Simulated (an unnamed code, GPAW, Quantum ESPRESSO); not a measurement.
# Bands by layer and vacuum level of monolayer ZnBr2, part 6 of 8

How far below the vacuum do the levels of monolayer ZnBr2 lie, and where along the normal do they sit?

unnamed code, Quantum ESPRESSO 7.5 and GPAW 26.7.0; DFT, PBEsol, plane-wave PAW, default files, scalar-relativistic (the session's first sound run).

So far, gap on the k-mesh (eV): step 3 (relaxing the atoms, PBEsol) 3.46; step 4 (bands by layer, PBEsol) 3.45; step 5 (the same cell in Quantum ESPRESSO) 3.45.

### 9. The same cell in GPAW

This step: DFT, PBEsol, PAW datasets of GPAW, plane waves, scalar-relativistic (GPAW 26.7.0).

GPAW, with its own PAW datasets and plane waves, is a further check on the main run's cell.

Input file run.py:

```python
import json
import numpy as np
from ase import Atoms
from ase.parallel import paropen
from gpaw import GPAW, PW, FermiDirac, Mixer, MixerDif, setup_paths

setup_paths.insert(0, '.')
atoms = Atoms(['Br', 'Zn', 'Br'],
              cell=[[3.66723, 0.261988, -0.0], [1.604091, 3.308187, -0.0], [-0.0, -0.0, 17.899154]],
              scaled_positions=[[0.470331, 0.470331, 0.582606], [0.803721, 0.803721, 0.5], [0.13711, 0.13711, 0.417394]],
              pbc=(True, True, True))
params = dict(mode=PW(420),
              xc='PBEsol',
              kpts={'size': (12, 12, 1), 'gamma': True},
              occupations=FermiDirac(0.02),
              nbands=-8,
              maxiter=200,
              txt='gs.txt',
              mixer=Mixer(0.05, 8, 80))
atoms.calc = calc = GPAW(**params)
atoms.get_potential_energy()
ef = calc.get_fermi_level()
nk, ns = len(calc.get_ibz_k_points()), calc.get_number_of_spins()
out = dict(free=atoms.get_potential_energy(force_consistent=True), ef=ef, nel=calc.get_number_of_electrons(), cell=atoms.cell[:], frac=atoms.get_scaled_positions(wrap=False),
           eig=[[calc.get_eigenvalues(k, s) for k in range(nk)] for s in range(ns)], forces=atoms.get_forces(apply_constraint=False))
out['v'] = calc.get_electrostatic_potential().mean(axis=(0, 1))
out['site_potential'] = calc.get_atomic_electrostatic_potentials()
dos = calc.dos(shift_fermi_level=False)
e = ef + np.arange(-30, 12, 0.05)
out['e'], out['dos'] = e - ef, dos.raw_dos(e, width=0.12)
kpts = [[0.5, 0.0, 0.0], [0.458333, 0.0, 0.0], [0.416667, 0.0, 0.0], [0.375, 0.0, 0.0], ..., [0.022727, -0.022727, 0.0]]  # list cut here
bands = calc.fixed_density(kpts=kpts, symmetry='off', txt='bands.txt', convergence={'bands': -2})
out['band_e'] = [[bands.get_eigenvalues(k, s) for k in range(len(kpts))] for s in range(ns)]
bands.write('bands.gpw', mode='all')
with paropen('out.json', 'w') as f:
    json.dump(out, f, default=lambda a: a.tolist())
```

Command:

```
gpaw-setup -f PBEsol Br > setup.log
gpaw-setup -f PBEsol Zn > setup.log
OMP_NUM_THREADS=1 mpirun -n 8 gpaw python run.py > run.log
```

Numbers of over 12 decimals in the logs are rounded to 6 here.

Log:

```text
__  _  _
 | _ |_)|_||  |
 |__||  | ||/\| - 26.7.0

units:  Angstrom and eV
cores:  8
OpenMP: True

Versions:

Paths:

Git-hashes:

OMP_NUM_THREADS: 1

Environment variables:
  GPAW_CPUPY:          False
  GPAW_DEBUG:          False
  GPAW_MPI_BACKEND:    cgpaw
  GPAW_MPI_OPTIONS:    None
  GPAW_NO_C_EXTENSION: False
  GPAW_NO_GPU_MPI:     False
  GPAW_TRACE:          False
  GPAW_USE_GPUS:       False

Input parameters:
  mode=PW(ecut=420.0),
  kpts=MonkhorstPack(size=(12, 12, 1), gamma=True),
  maxiter=200,
  mixer=Pulay(name='pulay', nmaxold=8, beta=0.05, weight=80, sigma=0.015, g_ss=None),
  nbands=-8,
  occupations=Occupations(name='fermi-dirac', width=0.02, fixmagmom=False),
  xc=XC(name='PBEsol')

Diagonalizing LCAO Hamiltonian
Converting LCAO to pw mode

            Br
                 Zn

       Br

Atoms  # Å, Bohr magnetons
|   | symbol |        x |        y |         z |    initial magnetic moments |
|---|--------|----------|----------|-----------|-----------------------------|
| 0 |     Br | 2.479266 | 1.679164 | 10.428155 | ( 0.0000,  0.0000,  0.0000) |
| 1 |     Zn | 4.236671 | 2.869425 |  8.949577 | ( 0.0000,  0.0000,  0.0000) |
| 2 |     Br | 0.722751 | 0.489507 |  7.470999 | ( 0.0000,  0.0000,  0.0000) |

Unit cell  # Å
| periodic |         x |         y |         z |   lengths |    angles |
|----------|-----------|-----------|-----------|-----------|-----------|
|      yes |  3.667230 |  0.261988 | -0.000000 |  3.676576 | 90.000000 |
|      yes |  1.604091 |  3.308187 | -0.000000 |  3.676576 | 90.000000 |
|      yes | -0.000000 | -0.000000 | 17.899154 | 17.899154 | 60.045654 |

Number of symmetries: 1
Symmetry operations  # r_c * U_cc + t_c -> r_c
|   | kind |            matrix            |
|---|------|------------------------------|
| 0 |  E   |  1, 0, 0,  0, 1, 0,  0, 0, 1 |

BZ-sampling:
  Number of BZ points: 144
  Number of IBZ points: 74

  Monkhorst-Pack size: [12, 12, 1]
  Monkhorst-Pack shift: [0.041667, 0.041667, 0.0]

K-points  # in reciprocal-cell coordinates
|     |                                coordinates |     weight |
|-----|--------------------------------------------|------------|
|   0 | ( -0.00000000,  -0.00000000,   0.00000000) | 0.00694444 |
|   1 | ( -0.00000000,   0.08333333,   0.00000000) | 0.01388889 |
|   2 | ( -0.00000000,   0.16666667,   0.00000000) | 0.01388889 |
|   3 | ( -0.00000000,   0.25000000,   0.00000000) | 0.01388889 |
|   4 | ( -0.00000000,   0.33333333,   0.00000000) | 0.01388889 |
|   5 | ( -0.00000000,   0.41666667,   0.00000000) | 0.01388889 |
|   6 | ( -0.00000000,   0.50000000,   0.00000000) | 0.00694444 |
|   7 | (  0.08333333,  -0.41666667,   0.00000000) | 0.01388889 |
|   8 | (  0.08333333,  -0.33333333,   0.00000000) | 0.01388889 |
|   9 | (  0.08333333,  -0.25000000,   0.00000000) | 0.01388889 |
| ... |                                            |            |
|  73 | (  0.50000000,   0.50000000,   0.00000000) | 0.00694444 |

Plane wave coefficients: 4126
Cutoff: 420.0 eV

Spin-components: 1 (collinear spins)
Bands:           21
Projectors:      16
Spin-degeneracy: 2
Datatype:        complex128

  Storage: CPU
  Wave functions: 101_917_536 bytes (12_739_692 per core)
  Projectors: 111_623_968 bytes (13_952_996 per core)

Parallelization:
  kpt:    8
  domain: 1
  band:   1

Density:
  Valence electrons: 26.0
  Components: 1
  Grid points: [18 18 90]
  Charge: 0.0  # |e|

Potential:
  Grid points: [18 18 90]

species:
  Br:
    name:    Bromine
    Z:       35.0
    valence: 7
    core:    28
    charge:  0.0  # [|e|]
    compensation charges:
      type: gauss
      rc: 0.35  # [Å]
      lmax: 2
    cutoffs:
      filter: 1.98  # [Å]
      core: 2.38  # [Å]
    projectors
    | kind |    occ | energy [eV] | rcut [Å] |
    |------|--------|-------------|----------|
    |   4s |  2.000 |     -20.120 |    1.111 |
    |   4p |  5.000 |      -7.856 |    1.111 |
    |    s |        |       7.091 |    1.111 |
    |    p |        |      19.355 |    1.111 |
    |    d |        |       0.000 |    1.111 |

    Using partial waves for Br as LCAO basis

  Zn:
    name:    Zinc
    Z:       30.0
    valence: 12
    core:    18
    charge:  0.0  # [|e|]
    compensation charges:
      type: gauss
      rc: 0.37  # [Å]
      lmax: 2
    cutoffs:
      filter: 2.14  # [Å]
      core: 2.28  # [Å]
    projectors
    | kind |    occ | energy [eV] | rcut [Å] |
    |------|--------|-------------|----------|
    |   4s |  2.000 |      -5.996 |    1.286 |
    |   4p |  0.000 |      -1.076 |    1.270 |
    |   3d | 10.000 |     -10.170 |    1.180 |
    |    s |        |      21.215 |    1.286 |
    |    p |        |      26.135 |    1.270 |
    |    d |        |      17.041 |    1.180 |

    Using partial waves for Zn as LCAO basis

Reference energy: -190533.458737  # eV

eigensolver:
  PPCG
  Converge bands: occupied
  niter=2

density mixing:
  Pulay-Mixer
  Linear mixing parameters: 0.05
  Old densities: 8
  Fourier metric: weight=80, sigma=0.015

occupation numbers:
  Fermi-Dirac:
    width: 0.0200  # eV

poisson solver:
  ecut: 3360.0  # eV

xc functional:
  name: PBEsol with 2 nearest neighbor stencil

convergence criteria:
- Maximum [total energy] change in last 3 cyles: 0.0005 eV / valence electron
- Maximum integral of absolute [dens]ity change: 0.0001 electrons / valence electron
- Maximum integral of absolute [eigenst]ate change: 4e-08 eV^2 / valence electron
maximum number of iterations: 200

SCF iterations
|iter     |      energy | eigst |  dens |
|---------|-------------|-------|-------|
|iter:   1|   -7.999896 | -0.31 |       |
|iter:   2|   -7.933987 | -1.73 | -1.35 |
|iter:   3|   -7.731897 | -1.52 | -1.40 |
|iter:   4|   -7.722698 | -2.25 | -1.62 |
|iter:   5|   -7.710070 | -2.97 | -1.73 |
|iter:   6|   -7.710231c| -3.96 | -2.19 |
|iter:   7|   -7.708999c| -3.06 | -2.18 |
|iter:   8|   -7.709033c| -4.71 | -3.01 |
|iter:   9|   -7.709013c| -4.98 | -3.10 |
|iter:  10|   -7.709004c| -5.66 | -3.43 |
|iter:  11|   -7.708992c| -5.74 | -3.48 |
|iter:  12|   -7.708991c| -7.22 | -4.14c|
|iter:  13|   -7.708991c| -7.04 | -4.24c|
|iter:  14|   -7.708992c| -7.32 | -4.37c|
|iter:  15|   -7.708992c| -7.49c| -5.07c|

Converged in 15 steps
Energy contributions relative to reference atoms: (reference = -190533.458737)

Energy contributions:
  Kinetic:          19.613890
  Coulomb:         -16.634456
  Zero:             -0.094717
  External:          0.000000
  Xc:              -10.593708
  Entropy:          -0.000000
  Spinorbit:         0.000000
  ----------------------------
  Free energy:      -7.708992
  Extrapolated:     -7.708992

dipole moment: (-6.035908, -4.088017, -0.000032)  # |e|*Ang

Fermi level: -1.553
Eigenvalues  # (at kpt = [-0.000, -0.000, 0.000])
| band index |      eig [eV] | occ [0-2] |
|------------|---------------|-----------|
|          0 |       -18.245 |     2.000 |
|        ... |               |           |
|          5 |        -9.048 |     2.000 |
|          6 |        -9.048 |     2.000 |
|          7 |        -7.554 |     2.000 |
|          8 |        -4.830 |     2.000 |
|          9 |        -4.087 |     2.000 |
|         10 |        -4.083 |     2.000 |
|         11 |        -3.768 |     2.000 |
|         12 |        -3.764 |     2.000 |
|         13 |        -0.036 |     0.000 |
|         14 |         1.691 |     0.000 |
|         15 |         2.847 |     0.000 |
|         16 |         2.937 |     0.000 |
|         17 |         3.944 |     0.000 |
|         18 |         4.237 |     0.000 |
|         19 |         4.247 |     0.000 |
|         20 |         5.100 |     0.000 |

Gap: 3.458 eV
Transition (v -> c):
  (s=0, k=12, n=12, [0.08, -0.00, 0.00]) -> (s=0, k=73, n=13, [0.50, 0.50, 0.00])
Direct/indirect transitions are different
Direct gap: 3.715 eV
Transition at: (s=0, k=67, n=12, [0.50, -0.00, 0.00])

Forces  # eV/Ang
|        x |        y |        z |
|----------|----------|----------|
|  0.00077 |  0.00052 |  0.03586 |  # Br   0
| -0.00001 | -0.00000 |  0.00002 |  # Zn   1
| -0.00077 | -0.00052 | -0.03574 |  # Br   2

```

Numbers from this step:

```yaml
free_energy: -7.709 eV
fermi_energy: -1.553 eV
gap_on_the_k_mesh: 3.458 eV
ionisation_potential_upper_face: 6.876 eV
upper_vacuum_level_less_the_lowest_empty_level_kohn_sham_affinity: 3.418 eV
ionisation_potential_lower_face: 6.876 eV
```

A(k,E), total over k along the path and E. Zero: valence-band maximum.

Ten even steps from '0' (0.0 eV⁻¹) to '9' (6.4 eV⁻¹), each cell a mean:
```
000233201243100000110122433310
011102444310110011000000024444
111122200221111110000000000110
000000021000000000000000000002
000010000010000000000000121000
001211100211200000222211000110
221000021000012221000000000002
000000000000000000000000000000
000000000000000000000000000000
000000000000000000000000000000
000000000000000000000000000000
000000000000000000000000000000
111122354222111100000000000245
333224545522233334333322344354
001244322344200000111122322522
443211000022334443000012023000
000010000001000002321212320000
001100000000200000135432100000
121001111100022112210000000111
222211111112222221111122221111
110000000000001111111110000000
788887666678887778899999987766
```
Columns: k along the path (Å⁻¹) from 0 to 3.68 (not evenly spaced); rows upwards: E (eV) from -5.50 to 7.41.

Peaks of A(k,E) at the labelled points: for each region the eleven nearest the zero at most, each over 6 % of that point's highest, and the highest may be left out; weight and spread sum the levels within three half widths or 0.3 eV, so near peaks share levels. Peaks of the spectral function, the first 40 of 110 rows:

| point | weight on | E (eV) | A (1/eV) | weight near the peak | rms spread of levels (eV) |
| --- | --- | --- | --- | --- | --- |
| S | total | -5.44 | 6.457 | 5 | 0.199 |
| S | total | -5.22 | 8.697 | 3 | 0.106 |
| S | total | -4.32 | 4.128 | 1 | 0 |
| S | total | -3.74 | 4.06 | 1 | 0 |
| S | total | -1.9 | 4.474 | 2 | 0.113 |
| S | total | -1.68 | 4.48 | 2 | 0.113 |
| S | total | -0.56 | 4.215 | 1 | 0 |
| S | total | -0.26 | 4.196 | 1 | 0 |
| S | total | 3.46 | 3.977 | 1 | 0 |
| S | total | 6.22 | 4.009 | 1 | 0 |
| S | top | -5.44 | 0.919 | 0.571 | 0.185 |
| S | top | -5.22 | 0.576 | 0.281 | 0.111 |
| S | top | -4.32 | 0.97 | 0.237 | 0 |
| S | top | -3.74 | 1.276 | 0.318 | 0 |
| S | top | -1.9 | 1.379 | 0.63 | 0.113 |
| S | top | -1.68 | 1.439 | 0.63 | 0.113 |
| S | top | -0.56 | 1.321 | 0.308 | 0 |
| S | top | -0.26 | 1.68 | 0.407 | 0 |
| S | top | 3.46 | 0.854 | 0.214 | 0 |
| S | top | 6.22 | 1.154 | 0.288 | 0 |
| S | middle | -5.44 | 3.305 | 2.885 | 0.195 |
| S | middle | -5.22 | 6.119 | 1.922 | 0.097 |
| S | middle | -4.32 | 1.474 | 0.353 | 0 |
| S | middle | -3.74 | 0.781 | 0.185 | 0 |
| S | middle | -1.9 | 0.983 | 0.389 | 0.111 |
| S | middle | -1.68 | 0.761 | 0.389 | 0.111 |
| S | middle | -0.56 | 0.728 | 0.18 | 0 |
| S | middle | 3.46 | 1.713 | 0.431 | 0 |
| S | middle | 6.22 | 0.892 | 0.222 | 0 |
| Γ | total | -5.3 | 8.701 | 2 | 0 |
| Γ | total | -3.8 | 4.036 | 1 | 0 |
| Γ | total | -1.08 | 4.121 | 1 | 0 |
| Γ | total | -0.34 | 8.385 | 2 | 0.002 |
| Γ | total | -0.02 | 8.427 | 2 | 0.002 |
| Γ | total | 3.72 | 4.001 | 1 | 0 |
| Γ | total | 5.44 | 4.029 | 1 | 0 |
| Γ | total | 6.64 | 6.096 | 2 | 0.045 |
| Γ | top | -5.3 | 0.283 | 0.05 | 0 |
| Γ | top | -3.8 | 1.034 | 0.258 | 0 |
| Γ | top | -1.08 | 1.262 | 0.304 | 0 |

From the valence-band maximum. The planar mean, electrostatic potential by z:

z (Å), planar mean, electrostatic potential (eV) and a bar from the least value:
```
      0.0        6.9 ##############################
      0.5        6.9 ##############################
      1.0        6.9 ##############################
      1.5        6.9 ##############################
      2.0        6.9 ##############################
      2.5        6.9 ##############################
      3.0        6.9 ##############################
      3.5        6.9 ##############################
      4.0        6.9 ##############################
      4.5        6.9 ##############################
      5.0        6.9 ##############################
      5.5        6.8 ##############################
      6.0        6.4 #############################
      6.5        4.7 ##########################
      7.0       -2.7 ##############
      7.5      -11.6 
      8.0       -3.7 #############
      8.5       -2.6 ###############
      9.0       -5.9 #########
      9.5       -1.8 ################
     10.0       -5.4 ##########
     10.5      -11.2 #
     11.0       -0.5 ##################
     11.5        5.3 ###########################
     12.0        6.6 #############################
     12.5        6.8 ##############################
     13.0        6.9 ##############################
     13.5        6.9 ##############################
     14.0        6.9 ##############################
     14.5        6.9 ##############################
     15.0        6.9 ##############################
     15.5        6.9 ##############################
     16.0        6.9 ##############################
     16.5        6.9 ##############################
     17.0        6.9 ##############################
     17.5        6.9 ##############################
```

The DOS has structure finer than the step of the table below, so its rows give means over 0.5 eV, whole bins alone (the curve runs from -15.8 to 7.65 eV). Peaks (eV: height): -13.55: 8.92, -5.35: 21.0, -4.25: 4.24, -1.95: 4.97, -0.55: 6.05, 4.35: 3.11.

DOS against E, zero at the valence-band maximum; means over each step:

E (eV), DOS (states/eV/cell) and a bar:
```
    -15.0        0.0 
    -14.5        0.6 #
    -14.0        2.0 ####
    -13.5        5.4 ##########
    -13.0        0.0 
    -12.5        0.0 
    -12.0        0.0 
    -11.5        0.0 
    -11.0        0.0 
    -10.5        0.0 
    -10.0        0.0 
     -9.5        0.0 
     -9.0        0.0 
     -8.5        0.0 
     -8.0        0.0 
     -7.5        0.0 
     -7.0        0.0 
     -6.5        0.0 
     -6.0        0.4 #
     -5.5       16.7 ##############################
     -5.0        2.9 #####
     -4.5        1.4 ##
     -4.0        2.5 #####
     -3.5        1.4 ##
     -3.0        1.5 ###
     -2.5        1.7 ###
     -2.0        3.2 ######
     -1.5        2.1 ####
     -1.0        3.3 ######
     -0.5        5.4 ##########
      0.0        1.5 ###
      0.5        0.0 
      1.0        0.0 
      1.5        0.0 
      2.0        0.0 
      2.5        0.0 
      3.0        0.0 
      3.5        0.5 #
      4.0        1.4 ##
      4.5        2.0 ####
      5.0        0.1 
      5.5        0.1 
      6.0        0.6 #
      6.5        2.2 ####
      7.0        2.4 ####
```

Levels are drawn here with a half width of 0.08 eV, so heights of A(k,E) don't compare between steps with other widths.

[end of part 6 of 8]

[Logs are printed without paths, hosts, clocks, repeated set-up lines and the standing remarks that a program may print on its own settings, such as how far it seeks lower states.]

[Hosts, paths, dates, database ids (printed as entryN), source tags and the programs' standing remarks are cut or masked in the printed files.]

[Maps of the electrostatic potential energy from the unnamed code leave out the sawtooth potential of an applied field or a dipole correction, so their vacuum need not be flat; work functions include it.]
